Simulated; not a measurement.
# MnSb: which magnetic order is lowest

Wanted: the moments of MnSb and the energy of each order that was tried.

Program: an electronic-structure code. Level of theory: LDA; plane-wave spin-polarised DFT, collinear, default PAW files, self-consistent single point. Results are calculated unless marked as measured.

Most raw output is cut from this account.

The database entry behind the starting cell differs from later determinations by our own check (a about 0.5 % long), so it need not match the best structure at ambient conditions.

In doubt: couplings from runs with rigid moments are approximate, which bears on exchange couplings and what follows from them.

## 1. Set-up

The structure is hexagonal, space group P6_3/mmc (No. 194). The conventional cell has a = 4.150 Å, b = 4.150 Å, c = 5.780 Å, α = 90.00°, β = 90.00°, γ = 120.00°. Nearest to Mn lie 6 Sb at 2.80 Å and 2 Mn at 2.89 Å. Nearest to Sb lie 6 Mn at 2.80 Å. Farther neighbours are not listed.

Structure file:

```cif
data_structure
_symmetry_space_group_name_H-M 'P6_3/mmc'
_symmetry_Int_Tables_number 194
_cell_length_a 4.1500
_cell_length_b 4.1500
_cell_length_c 5.7800
_cell_angle_alpha 90.000
_cell_angle_beta 90.000
_cell_angle_gamma 120.000
_cell_volume 86.21
loop_
_atom_site_label
_atom_site_type_symbol
_atom_site_symmetry_multiplicity
_atom_site_Wyckoff_symbol
_atom_site_fract_x
_atom_site_fract_y
_atom_site_fract_z
_atom_site_occupancy
Mn1 Mn 2 a 0.00000 0.00000 0.00000 1
Sb1 Sb 2 c 0.33333 0.66667 0.25000 1
```

## 2. Order 1, typed as ferro ++

The first start has every moment pointing the same way.

Input file input.yaml:

```yaml
crystal:
  lattice:
    - [4.15, 0.0, 0.0]
    - [-2.075, 3.5940054257, 0.0]
    - [0.0, 0.0, 5.78]
  atoms:
    - { symbol: Mn, position: [0.0, 0.0, 0.0], spin: 3.5 }
    - { symbol: Mn, position: [0.0, 0.0, 0.5], spin: 3.5 }
    - { symbol: Sb, position: [0.3333333333, 0.6666666667, 0.25] }
    - { symbol: Sb, position: [0.6666666667, 0.3333333333, 0.75] }
magnetization:
  spin_polarized: true
kpoints:
  mp_grid: { grid: [12, 12, 8] }
hamiltonian:
  xc: lda
scf:
  occupations: { method: fermi_dirac, width: 0.15 }
  lower_state_search: "off"
checkpoint:
  write: ground.run
  compress: false
  write_wavefunctions: false
  write_every: 100000
```

Started as:

```
dft run input.yaml --threads 2 --pin off --max-ram 5120MiB --backend cpu --events-out ev --progress --plain --runs-dir out
```

Run time: 16 s. Hardware: 2 threads of Arm Neoverse V2, shared host; peak memory 0.67 GiB; 31 s of CPU time.

Site moment by atom:

```tsv
atom	site moment (μB)
Mn1	3.25
Mn2	3.25
Sb3	-0.11
Sb4	-0.11
```

The run ends ferromagnetic, with moments up to 3.25 μB.

## 3. Order 2, typed as antiferro q=(0,1/2,0) +−−+

Wavevectors q are in fractions of the reciprocal vectors of the first cell as typed.

Now an order with opposed moments, at the same cutoff and smearing.

This order needs a doubled cell of 8 atoms.

input.yaml, the sections that differ from step 2:

```yaml
crystal:
  lattice:
    - [4.15, 0.0, 0.0]
    - [-4.15, 7.1880108514, 0.0]
    - [0.0, 0.0, 5.78]
  atoms:
    - { symbol: Mn, position: [0.0, 0.0, 0.0], spin: 3.5 }
    - { symbol: Mn, position: [0.0, 0.5, 0.0], spin: -3.5 }
    - { symbol: Mn, position: [0.0, 0.0, 0.5], spin: -3.5 }
    - { symbol: Mn, position: [0.0, 0.5, 0.5], spin: 3.5 }
    - { symbol: Sb, position: [0.3333333333, 0.3333333334, 0.25] }
    - { symbol: Sb, position: [0.3333333333, 0.8333333333, 0.25] }
    - { symbol: Sb, position: [0.6666666667, 0.1666666666, 0.75] }
    - { symbol: Sb, position: [0.6666666667, 0.6666666666, 0.75] }
kpoints:
  mp_grid: { grid: [12, 6, 8] }
# magnetization, hamiltonian, scf, checkpoint: as in step 2
```

Elapsed: 49 s, on 2 threads; peak memory 1.9 GiB.

Site moment by atom:

```tsv
atom	site moment (μB)
Mn1	3.21
Mn2	-3.21
Mn3	-3.21
Mn4	3.21
Sb5	0.00
Sb6	0.00
Sb7	0.00
Sb8	0.00
```

The run ends antiferromagnetic, with moments up to 3.21 μB, 47.2 meV an atom above the first run in free energy.

## 4. Run 3 (antiferro q=(0,1/2,1/2) +−+−)

A self-consistent run from these starting moments shows which magnetic state they lead to.

The cell is doubled to 8 atoms to hold this order.

This run holds the same structure in another cell (c 5.780 → 7.116 Å, α 90.0 → 54.3°, β 90.0 → 107.0°).

input.yaml, the sections that differ from step 3:

```yaml
crystal:
  lattice:
    - [4.15, 0.0, 0.0]
    - [-4.15, 7.1880108514, 0.0]
    - [-2.075, 3.5940054257, 5.78]
  atoms:
    - { symbol: Mn, position: [0.0, 0.0, 0.0], spin: 3.5 }
    - { symbol: Mn, position: [0.0, 0.5, 0.0], spin: -3.5 }
    - { symbol: Mn, position: [0.0, 0.75, 0.5], spin: 3.5 }
    - { symbol: Mn, position: [0.0, 0.25, 0.5], spin: -3.5 }
    - { symbol: Sb, position: [0.3333333333, 0.2083333333, 0.25] }
    - { symbol: Sb, position: [0.3333333333, 0.7083333333, 0.25] }
    - { symbol: Sb, position: [0.6666666667, 0.7916666666, 0.75] }
    - { symbol: Sb, position: [0.6666666667, 0.2916666666, 0.75] }
kpoints:
  mp_grid: { grid: [14, 7, 14] }
# magnetization, hamiltonian, scf, checkpoint: as in step 3
```

Elapsed: 2.1 min, on 2 threads; peak memory 3.1 GiB.

Site moment by atom:

```tsv
atom	site moment (μB)
Mn1	3.13
Mn2	-3.13
Mn3	3.13
Mn4	-3.13
Sb5	0.03
Sb6	-0.03
Sb7	0.00
Sb8	0.00
```

The run ends antiferromagnetic, with moments up to 3.13 μB, 44.4 meV an atom above the first run in free energy.

## 5. Order 4, typed as antiferro q=(0,0,1/2) +−+−

This order needs a doubled cell of 8 atoms.

This run holds the same structure in another cell (b 8.300 → 4.150 Å, c 7.116 → 11.560 Å, α 54.3 → 90.0°, β 107.0 → 90.0°).

input.yaml, the sections that differ from step 4:

```yaml
crystal:
  lattice:
    - [4.15, 0.0, 0.0]
    - [-2.075, 3.5940054257, 0.0]
    - [0.0, 0.0, 11.56]
  atoms:
    - { symbol: Mn, position: [0.0, 0.0, 0.0], spin: 3.5 }
    - { symbol: Mn, position: [0.0, 0.0, 0.5], spin: -3.5 }
    - { symbol: Mn, position: [0.0, 0.0, 0.25], spin: 3.5 }
    - { symbol: Mn, position: [0.0, 0.0, 0.75], spin: -3.5 }
    - { symbol: Sb, position: [0.3333333333, 0.6666666667, 0.125] }
    - { symbol: Sb, position: [0.3333333333, 0.6666666667, 0.625] }
    - { symbol: Sb, position: [0.6666666667, 0.3333333333, 0.375] }
    - { symbol: Sb, position: [0.6666666667, 0.3333333333, 0.875] }
kpoints:
  mp_grid: { grid: [12, 12, 4] }
# magnetization, hamiltonian, scf, checkpoint: as in step 4
```

It took 37 s on 2 threads; peak memory 1.1 GiB.

The run ends antiferromagnetic, with moments up to 3.18 μB, 15.4 meV an atom above the first run in free energy.

## 6. Run 5 (antiferro q=(0,1/2,0) +−+−)

The cell is doubled to 8 atoms to hold this order.

input.yaml, the sections that differ from step 5:

```yaml
crystal:
  lattice:
    - [4.15, 0.0, 0.0]
    - [-4.15, 7.1880108514, 0.0]
    - [0.0, 0.0, 5.78]
  atoms:
    - { symbol: Mn, position: [0.0, 0.0, 0.0], spin: 3.5 }
    - { symbol: Mn, position: [0.0, 0.5, 0.0], spin: -3.5 }
    - { symbol: Mn, position: [0.0, 0.0, 0.5], spin: 3.5 }
    - { symbol: Mn, position: [0.0, 0.5, 0.5], spin: -3.5 }
    - { symbol: Sb, position: [0.3333333333, 0.3333333334, 0.25] }
    - { symbol: Sb, position: [0.3333333333, 0.8333333333, 0.25] }
    - { symbol: Sb, position: [0.6666666667, 0.1666666666, 0.75] }
    - { symbol: Sb, position: [0.6666666667, 0.6666666666, 0.75] }
kpoints:
  mp_grid: { grid: [12, 6, 8] }
# magnetization, hamiltonian, scf, checkpoint: as in step 5
```

It took 96 s on 2 threads; peak memory 2.1 GiB; 3.2 min of CPU time.

The run ends antiferromagnetic, with moments up to 3.09 μB, 32.3 meV an atom above the first run in free energy.

## 7. Energies of the orders

Lowest of the starts tried; no proof of the ground state. Ranking, by row:

```tsv
typed order	final state	order kept	energy over the lowest (meV an atom)	energy (meV a magnetic atom)	largest moment (μB)	net moment (μB a cell)	atoms
ferro ++	ferromagnetic	yes	0	0	3.25	6.408	4
antiferro q=(0,0,1/2) +-+-	antiferromagnetic	yes	15.39	30.79	3.175	0	8
antiferro q=(0,1/2,0) +-+-	antiferromagnetic	yes	32.25	64.51	3.095	0	8
antiferro q=(0,1/2,1/2) +-+-	antiferromagnetic	yes	44.4	88.81	3.129	0	8
antiferro q=(0,1/2,0) +--+	antiferromagnetic	yes	47.22	94.44	3.21	0	8
```

## 8. Check by the couplings

Couplings from a run on the lowest state (rigid moments), the nearest shells, then any above a tenth of the largest J:

```tsv
pair	distance (Å)	mean J (meV)	range within the shell (meV)
Mn–Mn	2.89	13.4	0
Mn–Mn	4.15	4.54	0
Mn–Mn	5.06	-0.163	0
Mn–Mn	5.78	-3.32	0
Mn–Mn	7.12	0.0900	0
Mn–Mn	7.19	-0.491	0
Mn–Mn	7.75	1.29	0
Mn–Mn	8.30	0.0815	0
```

With E = −Σ J e·e over ordered pairs, summed pair by pair out to 11.35 Å, the orders cost (meV a magnetic atom):

```tsv
typed order	self-consistent	from the couplings
ferro ++	0.0	0.0
antiferro q=(0,0,1/2) +-+-	30.8	45.4
antiferro q=(0,1/2,0) +-+-	64.5	59.6
antiferro q=(0,1/2,1/2) +-+-	88.8	65.7
antiferro q=(0,1/2,0) +--+	94.4	99.2
```

## 9. Results

| Quantity | Value |
| --- | --- |
| lowest state found | ferromagnetic (typed ferro ++) |
| largest site moment in that state | 3.25 μB |
| net moment a cell in that state | 6.41 μB |
| next state | antiferromagnetic, 30.8 meV a magnetic atom higher |

Of the runs that finished, the ferromagnetic state from the start «ferro ++» lies lowest, with moments up to 3.25 μB, 31 meV a magnetic atom below the next, an antiferromagnetic state. The moments on Mn change by no more than 5 % between the orders, so they keep their size. The couplings rank the orders as the self-consistent runs do; the largest miss is 23.1 meV, on an order at 88.8 meV. These are free energies at a smearing of 0.15 eV; extrapolated to zero width the step to the next state is 36.6 meV a magnetic atom.

**Limits.** The k meshes of the cells are not all equivalent, which blurs small differences. Only free energies at a smearing of 0.15 eV are compared; with states at the Fermi level the differences shift at zero width. Only 5 distinct end states were reached, which is no proof of the ground state: further patterns and wavevectors are not in the ranking. The cell is a database entry; whether it is the phase that this substance takes at low temperature was not checked, so the results belong to this structure alone. The program's own search for lower states was off in the run that this rests on.

[Logs and program files are shortened in this print: banners, set-up blocks, solver, clock and traceback lines can be left out without a mark of their own.]

[Logs are printed without paths, hosts, clocks, repeated set-up lines and the standing remarks that a program may print on its own settings, such as how far it seeks lower states.]

[Hosts, paths, dates, database ids (printed as entryN), source tags and the programs' standing remarks are cut or masked in the printed files.]

[Where a cell is said to come from a database of computed structures, the database is the Materials Project.]
